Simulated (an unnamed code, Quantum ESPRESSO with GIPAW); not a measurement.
# Shieldings and field gradients in GaBO3

The task is to compute the NMR parameters of GaBO3 site by site.

Program: Quantum ESPRESSO with GIPAW 8.0dev (patched build). Level of theory: DFT, PBE, plane-wave PAW (pslibrary 1.0.0 recipes), scalar-relativistic, GIPAW; a patched development version of the program. Results are calculated unless marked as measured.

### Step 1. The starting structure

The structure is trigonal, space group R-3c (No. 167). The conventional cell has a = 4.566 Å, b = 4.566 Å, c = 14.176 Å, α = 90.00°, β = 90.00°, γ = 120.00°. Ga has 6 O at 1.99 Å nearest. O has 1 B at 1.38 Å and 2 Ga at 1.99 Å nearest. Nearest to B lie 3 O at 1.38 Å. Farther neighbours and most contacts between anions are not listed.

As a file:

```cif
data_structure
_symmetry_space_group_name_H-M 'R-3c:H'
_symmetry_Int_Tables_number 167
_cell_length_a 4.5659
_cell_length_b 4.5659
_cell_length_c 14.1764
_cell_angle_alpha 90.000
_cell_angle_beta 90.000
_cell_angle_gamma 120.000
_cell_volume 255.95
loop_
_atom_site_label
_atom_site_type_symbol
_atom_site_symmetry_multiplicity
_atom_site_Wyckoff_symbol
_atom_site_fract_x
_atom_site_fract_y
_atom_site_fract_z
_atom_site_occupancy
Ga1 Ga 6 b 0.33333 0.66667 0.16667 1
O1 O 18 e 0.66667 0.63476 0.08333 1
B1 B 6 a 0.66667 0.33333 0.08333 1
```

The cell is an entry of the Crystallography Open Database; it need not be the form that is stable at ambient conditions.

A relaxation of the atoms beforehand (unnamed code) moved none by more than 0.003 Å.

### Step 2. The SCF step

GIPAW is a response on top of the ground state, so the wavefunctions come first. Their errors pass straight into the induced current, hence the tight threshold. No empty states are asked for: the response is solved without them. The mesh has a spacing of 0.42 Å⁻¹ at most. The PAW files were made with ld1.x from the pslibrary 1.0.0 recipes, with GIPAW reconstruction switched on.

scf.in

```
&control
  calculation = 'scf'
  prefix = 'x'
  outdir = './tmp/'
  pseudo_dir = './'
/
&system
  ibrav = 0
  nat = 10
  ntyp = 3
  ecutwfc = 70
  ecutrho = 420
  nbnd = 34
/
&electrons
  conv_thr = 1.0d-10
  mixing_beta = 0.7
  electron_maxstep = 100
/
ATOMIC_SPECIES
  Ga 69.723 Ga.pbe-dn-kjpaw_psl.1.0.0-gipaw.UPF
  O 15.999 O.pbe-n-kjpaw_psl.1.0.0-gipaw.UPF
  B 10.810 B.pbe-n-kjpaw_psl.1.0.0-gipaw.UPF
CELL_PARAMETERS angstrom
  2.28295000 1.31806180 4.72546667
  -2.28295000 1.31806180 4.72546667
  0.00000000 -2.63612359 4.72546667
ATOMIC_POSITIONS crystal
  Ga 0.50000000 0.50000000 0.50000000
  Ga -0.00000000 -0.00000000 0.00000000
  O 0.75000000 0.05142194 0.44857806
  O 0.05142194 0.44857806 0.75000000
  O 0.44857806 0.75000000 0.05142194
  O 0.25000000 0.94857806 0.55142194
  O 0.94857806 0.55142194 0.25000000
  O 0.55142194 0.25000000 0.94857806
  B 0.75000000 0.75000000 0.75000000
  B 0.25000000 0.25000000 0.25000000
K_POINTS automatic
  4 4 4 0 0 0
```

On the command line:

```sh
mpirun -np 4 pw.x -nk 4 -in scf.in > scf.out
```

Output:

```text
[...]
as large as its charge; the limit is 4.5
     Functions over the limit replaced by smooth ones with the moment of the charge, as mend_augmentation asks: 1
     This moves results (see INPUT_PW). Waves and levels in the save fit builds from 8.0dev_s219 on
     using ibrav=0 with symmetry is DISCOURAGED, use correct ibrav instead

     bravais-lattice index     =            0
     lattice parameter (alat)  =      10.2254  a.u.
     unit-cell volume          =     575.7378 (a.u.)^3
     number of atoms/cell      =           10
     number of atomic types    =            3
     number of electrons       =        68.00
     number of Kohn-Sham states=           34
     kinetic-energy cutoff     =      70.0000  Ry
     charge density cutoff     =     420.0000  Ry
     scf convergence threshold =      1.0E-10
     mixing beta               =       0.7000
     number of iterations used =            8  plain     mixing
     Exchange-correlation= SLA-PW-PBX-PBC
                           (   1   4   3   4   0   0   0)
[...]
Ga               13.00    69.72300     Ga( 1.00)
     O                 6.00    15.99900     O ( 1.00)
     B                 3.00    10.81000     B ( 1.00)

     12 Sym. Ops., with inversion, found ( 6 have fractional translation)
[...]
number of k points=    13
[...]
Dense  grid:    83765 G-vectors     FFT dimensions: (  72,  72,  72)

     Smooth grid:    45539 G-vectors     FFT dimensions: (  60,  60,  60)

     Check: negative core charge=   -0.000001

     Initial potential from superposition of free atoms

     starting charge      67.9935, renormalised to      68.0000
     Starting wfcs are   50 randomized atomic wfcs

     Self-consistent Calculation

     iteration #  1     ecut=    70.00 Ry     beta= 0.70
     Davidson diagonalization with overlap
     ethr =  1.00E-02,  avg # of iterations =  2.0

     total energy              =    -828.03113291 Ry
     estimated scf accuracy    <       2.18851326 Ry

     iteration #  2     ecut=    70.00 Ry     beta= 0.70
     Davidson diagonalization with overlap
     ethr =  3.22E-03,  avg # of iterations =  6.0

     total energy              =    -829.02799719 Ry
     estimated scf accuracy    <       1.03461527 Ry

     iteration #  3     ecut=    70.00 Ry     beta= 0.70
     Davidson diagonalization with overlap
     ethr =  1.52E-03,  avg # of iterations =  2.2

     total energy              =    -828.99371583 Ry
     estimated scf accuracy    <       0.20730713 Ry

[...]
negative rho (up, down):  3.234E-04 0.000E+00

[...]
negative rho (up, down):  4.675E-04 0.000E+00

[...]
c_bands:  4 eigenvalues not converged
     c_bands: 3 eigenvalues not converged on the other pools
[...]
negative rho (up, down):  5.502E-04 0.000E+00

[...]
c_bands: 3 eigenvalues not converged on the other pools
[...]
c_bands: 13 eigenvalues not converged on the other pools
[...]
c_bands: 1 eigenvalues not converged on the other pools
[...]
c_bands: 7 eigenvalues not converged on the other pools
[...]
total energy              =    -829.42473935 Ry
[...]
iteration # 46     ecut=    70.00 Ry     beta= 0.70
     Davidson diagonalization with overlap
     ethr =  1.89E-12,  avg # of iterations =  5.8

     negative rho (up, down):  1.860E-04 0.000E+00

     total energy              =    -829.42473935 Ry
     estimated scf accuracy    <          5.3E-10 Ry

     iteration # 47     ecut=    70.00 Ry     beta= 0.70
     Davidson diagonalization with overlap
     c_bands: 2 eigenvalues not converged on the other pools
     ethr =  7.82E-13,  avg # of iterations = 10.9

     negative rho (up, down):  1.860E-04 0.000E+00

     End of self-consistent calculation
     [one-electron energies left out]

!    total energy              =    -829.42473935 Ry
     total all-electron energy =     -8779.314157 Ry
     estimated scf accuracy    <          3.8E-11 Ry

     The total energy is the sum of the following terms:
     one-electron contribution =    -216.12122287 Ry
     hartree contribution      =     171.86845019 Ry
     xc contribution           =    -128.44917637 Ry
     ewald contribution        =    -364.37286055 Ry
     one-center paw contrib.   =    -292.34992975 Ry

     convergence has been achieved in  47 iterations
[...]
JOB DONE.
```

It took 3.8 min on 4 MPI ranks of Intel Xeon Platinum 8175M at 2.50GHz (Skylake/Cascade Lake), shared host; peak memory 0.8 GiB.

It converged in 47 cycles to an estimated accuracy of 4e-11 Ry, on 13 irreducible k-points.

### Step 3. Magnetic response

The job finds the current that a weak uniform field induces (applied as a long wave, q_gipaw) and the field that this current makes at each nucleus. On atoms with p or d valence electrons much of the paramagnetic part arises close to the nucleus, where the PAW partial waves rebuild the true states. pawproj makes the reconstruction use the PAW data sets' own projectors.

nmr.in

```
&inputgipaw
  job = 'nmr'
  prefix = 'x'
  tmp_dir = './tmp/'
  restart_mode = 'from_scratch'
  verbosity = 'low'
  q_gipaw = 0.01
  spline_ps = .true.
  conv_threshold = 1.0d-14
  use_nmr_macroscopic_shape = .true.
  pawproj(1) = .true.
  pawproj(2) = .true.
  pawproj(3) = .true.
/
```

On the command line:

```sh
mpirun -np 4 gipaw.x -in nmr.in > nmr.out
```

Output:

```text
[banner, memory and clock lines left out]
[a note of our patched build left out]

     Parallelizing q-star over 1 images

     IMPORTANT: XC functional enforced from input :
     Exchange-correlation= PBE
                           (   1   4   3   4   0   0   0)
     Any further DFT definition will be discarded
     Please, verify this is what you really want

     In Ga.pbe-dn-kjpaw_psl.1.0.0-gipaw.UPF the largest augmentation function (projectors 3 and 5, L = 1) is 5.5 times
     as large as its charge; the limit is 4.5
     Functions over the limit replaced by smooth ones with the moment of the charge, as in the saved run: 1

     Check: negative core charge=   -0.000001

     negative rho (up, down):  1.860E-04 0.000E+00
[...]
WARNING: some symmetry operations do not permute x, y and z, so the susceptibility and the shape term are
     wrong: all shieldings move alike (in wurtzite BN nosym gave 13 and 6 ppm more at 3 and 6 points an axis).
     Run pw.x with nosym, and raise the mesh until the susceptibility stays

     alpha_pv=     40.1808 eV

     spline_ps is .false., expect some extrapolation errors

     q-space interpolation up to    84.00 Rydberg

     GIPAW job: nmr
     NMR macroscopic correction: yes
             0.6667          0.0000          0.0000
             0.0000          0.6667          0.0000
             0.0000          0.0000          0.6667
[...]
Computing the magnetic susceptibility     isolve=0    ethr=  0.1000E-13
     Starting from scratch
     k-point #    1 of    13      pool #  1    cpu time:       3.1
[...]
End of magnetic susceptibility calculation

     f-sum rule (1st term):
           -50.1964          0.0000         -0.0000
             0.0000        -50.1964          0.0000
            -0.0000          0.0000        -50.2095

     f-sum rule (2nd term):
            -1.1090         -0.0000         -0.0000
            -0.0000         -1.1090          0.0000
            -0.0000          0.0000         -1.0855

     f-sum rule (should be   -51.2940):
           -51.3054         -0.0000         -0.0000
             0.0000        -51.3054          0.0000
            -0.0000          0.0000        -51.2950

[... susceptibilities left out ...]
     Contributions to the NMR chemical shifts: -------------------------------

     Macroscopic shape contribution in ppm:                    2.55
             2.0717         -0.0000         -0.0000
            -0.0000          2.0717         -0.0000
            -0.0000         -0.0000          3.4954

     Core contribution in ppm:

     Atom  1  Ga  pos: (  0.000000  0.000000  1.309955)  core sigma:        2363.10
     Atom  2  Ga  pos: (  0.000000 -0.000000  0.000000)  core sigma:        2363.10
     Atom  3  O   pos: (  0.294735 -0.023320  1.091629)  core sigma:         271.07
     Atom  4  O   pos: ( -0.167563 -0.243588  1.091629)  core sigma:         271.07
     Atom  5  O   pos: ( -0.127172  0.266908  1.091629)  core sigma:         271.07
     Atom  6  O   pos: ( -0.294735  0.023320  1.528281)  core sigma:         271.07
     Atom  7  O   pos: (  0.167563  0.243588  1.528281)  core sigma:         271.07
     Atom  8  O   pos: (  0.127172 -0.266908  1.528281)  core sigma:         271.07
     Atom  9  B   pos: (  0.000000  0.000000  1.964933)  core sigma:         165.26
     Atom 10  B   pos: (  0.000000  0.000000  0.654978)  core sigma:         165.26

     Bare contribution in ppm:

     Atom  1  Ga  pos: (  0.000000  0.000000  1.309955)  bare sigma:        -234.98
[...]
Atom  2  Ga  pos: (  0.000000 -0.000000  0.000000)  bare sigma:        -234.98
[...]
Atom  3  O   pos: (  0.294735 -0.023320  1.091629)  bare sigma:          30.06
[...]
Atom  4  O   pos: ( -0.167563 -0.243588  1.091629)  bare sigma:          30.06
[...]
Atom  5  O   pos: ( -0.127172  0.266908  1.091629)  bare sigma:          30.06
[...]
Atom  6  O   pos: ( -0.294735  0.023320  1.528281)  bare sigma:          30.06
[...]
Atom  7  O   pos: (  0.167563  0.243588  1.528281)  bare sigma:          30.06
[...]
Atom  8  O   pos: (  0.127172 -0.266908  1.528281)  bare sigma:          30.06
[...]
Atom  9  B   pos: (  0.000000  0.000000  1.964933)  bare sigma:         -60.23
[...]
Atom 10  B   pos: (  0.000000  0.000000  0.654978)  bare sigma:         -60.23
[...]
Diamagnetic contribution in ppm:

     Atom  1  Ga  pos: (  0.000000  0.000000  1.309955)  dia sigma:         254.29
[...]
Atom  2  Ga  pos: (  0.000000 -0.000000  0.000000)  dia sigma:         254.29
[...]
Atom  3  O   pos: (  0.294735 -0.023320  1.091629)  dia sigma:          17.92
[...]
Atom  4  O   pos: ( -0.167563 -0.243588  1.091629)  dia sigma:          17.92
[...]
Atom  5  O   pos: ( -0.127172  0.266908  1.091629)  dia sigma:          17.92
[...]
Atom  6  O   pos: ( -0.294735  0.023320  1.528281)  dia sigma:          17.92
[...]
Atom  7  O   pos: (  0.167563  0.243588  1.528281)  dia sigma:          17.92
[...]
Atom  8  O   pos: (  0.127172 -0.266908  1.528281)  dia sigma:          17.92
[...]
Atom  9  B   pos: (  0.000000  0.000000  1.964933)  dia sigma:           3.32
[...]
Atom 10  B   pos: (  0.000000  0.000000  0.654978)  dia sigma:           3.32
[...]
Paramagnetic contribution in ppm:

     Atom  1  Ga  pos: (  0.000000  0.000000  1.309955)  para sigma:       -1813.26
[...]
Atom  2  Ga  pos: (  0.000000 -0.000000  0.000000)  para sigma:       -1813.26
[...]
Atom  3  O   pos: (  0.294735 -0.023320  1.091629)  para sigma:         -10.85
[...]
Atom  4  O   pos: ( -0.167563 -0.243588  1.091629)  para sigma:         -10.85
[...]
Atom  5  O   pos: ( -0.127172  0.266908  1.091629)  para sigma:         -10.85
[...]
Atom  6  O   pos: ( -0.294735  0.023320  1.528281)  para sigma:         -10.85
[...]
Atom  7  O   pos: (  0.167563  0.243588  1.528281)  para sigma:         -10.85
[...]
Atom  8  O   pos: (  0.127172 -0.266908  1.528281)  para sigma:         -10.85
[...]
Atom  9  B   pos: (  0.000000  0.000000  1.964933)  para sigma:         -39.69
[...]
Atom 10  B   pos: (  0.000000  0.000000  0.654978)  para sigma:         -39.69
[...]
Paramagnetic US occ-occ contribution in ppm:

     Atom  1  Ga  pos: (  0.000000  0.000000  1.309955)  para_oo sigma:          -3.14
[...]
Atom  2  Ga  pos: (  0.000000 -0.000000  0.000000)  para_oo sigma:          -3.14
[...]
Atom  3  O   pos: (  0.294735 -0.023320  1.091629)  para_oo sigma:           2.53
[...]
Atom  4  O   pos: ( -0.167563 -0.243588  1.091629)  para_oo sigma:           2.53
[...]
Atom  5  O   pos: ( -0.127172  0.266908  1.091629)  para_oo sigma:           2.53
[...]
Atom  6  O   pos: ( -0.294735  0.023320  1.528281)  para_oo sigma:           2.53
[...]
Atom  7  O   pos: (  0.167563  0.243588  1.528281)  para_oo sigma:           2.53
[...]
Atom  8  O   pos: (  0.127172 -0.266908  1.528281)  para_oo sigma:           2.53
[...]
Atom  9  B   pos: (  0.000000  0.000000  1.964933)  para_oo sigma:          -0.27
[...]
Atom 10  B   pos: (  0.000000  0.000000  0.654978)  para_oo sigma:          -0.27
[...]
Paramagnetic US L_R Q_R contribution in ppm:

     Atom  1  Ga  pos: (  0.000000  0.000000  1.309955)  para_lq sigma:        1155.16
[...]
Atom  2  Ga  pos: (  0.000000 -0.000000  0.000000)  para_lq sigma:        1155.16
[...]
Atom  3  O   pos: (  0.294735 -0.023320  1.091629)  para_lq sigma:        -191.76
[...]
Atom  4  O   pos: ( -0.167563 -0.243588  1.091629)  para_lq sigma:        -191.76
[...]
Atom  5  O   pos: ( -0.127172  0.266908  1.091629)  para_lq sigma:        -191.76
[...]
Atom  6  O   pos: ( -0.294735  0.023320  1.528281)  para_lq sigma:        -191.76
[...]
Atom  7  O   pos: (  0.167563  0.243588  1.528281)  para_lq sigma:        -191.76
[...]
Atom  8  O   pos: (  0.127172 -0.266908  1.528281)  para_lq sigma:        -191.76
[...]
Atom  9  B   pos: (  0.000000  0.000000  1.964933)  para_lq sigma:          -4.74
[...]
Atom 10  B   pos: (  0.000000  0.000000  0.654978)  para_lq sigma:          -4.74
[...]
Total NMR chemical shifts in ppm: ---------------------------------------
     (adopting the Simpson convention for anisotropy and asymmetry)-----------

     Atom  1  Ga  pos: (  0.000000  0.000000  1.309955)  Total sigma:        1723.71
          1727.7546          8.0390          0.0000
            -8.0390       1727.7546          0.0000
             0.0000          0.0000       1715.6290

     Ga      1    anisotropy:    -12.13    eta:    0.0000
[...]
Atom  2  Ga  pos: (  0.000000 -0.000000  0.000000)  Total sigma:        1723.71
[... its tensor is left out ...]
     Atom  3  O   pos: (  0.294735 -0.023320  1.091629)  Total sigma:         121.53
            74.8588        -20.6498         21.5764
           -20.6498         98.7031         12.4571
            -8.4661         -4.8879        191.0203

     O       3    anisotropy:    104.91    eta:    0.6882
[...]
Atom  4  O   pos: ( -0.167563 -0.243588  1.091629)  Total sigma:         121.53
[... its tensor is left out ...]
     Atom  5  O   pos: ( -0.127172  0.266908  1.091629)  Total sigma:         121.53
[... its tensor is left out ...]
     Atom  6  O   pos: ( -0.294735  0.023320  1.528281)  Total sigma:         121.53
[... its tensor is left out ...]
     Atom  7  O   pos: (  0.167563  0.243588  1.528281)  Total sigma:         121.53
[... its tensor is left out ...]
     Atom  8  O   pos: (  0.127172 -0.266908  1.528281)  Total sigma:         121.53
[... its tensor is left out ...]
     Atom  9  B   pos: (  0.000000  0.000000  1.964933)  Total sigma:          66.19
            63.0710          0.0000          0.0000
            -0.0000         63.0710          0.0000
            -0.0000          0.0000         72.4258

     B       9    anisotropy:      9.35    eta:    0.0000
[...]
Atom 10  B   pos: (  0.000000  0.000000  0.654978)  Total sigma:          66.19
[... its tensor is left out ...]
```

The job ended after 22 min (4 MPI ranks; peak memory 0.57 GiB).

The f-sum rule is met to 0.011 of 51.3 (0.02 %). Converged shieldings require that this miss be small, but a small miss does not prove them. gipaw.x warns that with these symmetry operations the susceptibility and the shape term are unreliable; the other terms are not touched. This build smooths some augmentation functions of the files as it reads them, which, it says, moves results; by how much was not measured here.

From the symmetric part of each tensor, with principal values σ11 ≤ σ22 ≤ σ33: σ_iso is their mean, the span is σ33 − σ11 and the skew 3(σ_iso − σ22)/span. (gipaw.x prints an anisotropy in another convention.)

```tsv
site	atom no.	atoms in cell	σ_iso (ppm)	span (ppm)	skew
Ga	1	2	1721	14	-1.00
O	3	6	119.0	127.6	0.25
B	9	2	63.6	7.9	1.00
```

The printed totals hold a macroscopic shape term of 2.5 ppm, which is taken off the shieldings here and below (some reference lines add a sphere's term back, as they say). It is the term of a spherical sample, from the valence susceptibility, a rough estimate, since the susceptibility converges slowly and lacks part of the PAW terms, above all in hexagonal and trigonal cells. Differences within the crystal don't depend on it, but shieldings of different compounds can't be compared to better than a few ppm without it.

An axis of order three or more runs through Ga and B, so two principal values coincide and the skew is ±1. In this run the largest span is that of O (site symmetry 2), with principal values 60.4, 108.6 and 188.0 ppm. On O the middle shielded direction lies along its short bond to B.

How the isotropic values are made up (ppm). The core part is that of the free atom's core; bare is the current of the smooth valence states; the last two are what the PAW spheres add to the diamagnetic and the paramagnetic current:

```tsv
site	core	bare	reconstruction, dia	reconstruction, para
Ga	2363.1	-235.0	254.3	-661.2
O	271.1	30.1	17.9	-200.1
B	165.3	-60.2	3.3	-44.7
```

(Continued in part 2 of 2.)

[Banner, clock, file and message-heading lines were taken out of the pw.x and gipaw.x logs.]

[Logs are printed without paths, hosts, clocks, repeated set-up lines and the standing remarks that a program may print on its own settings, such as how far it seeks lower states.]

[Hosts, paths, dates, database ids (printed as entryN), source tags and the programs' standing remarks are cut or masked in the printed files.]

[Where no reference line passes its bar on scatter, no shift is given, so a measured shift of this compound may stand uncompared.]
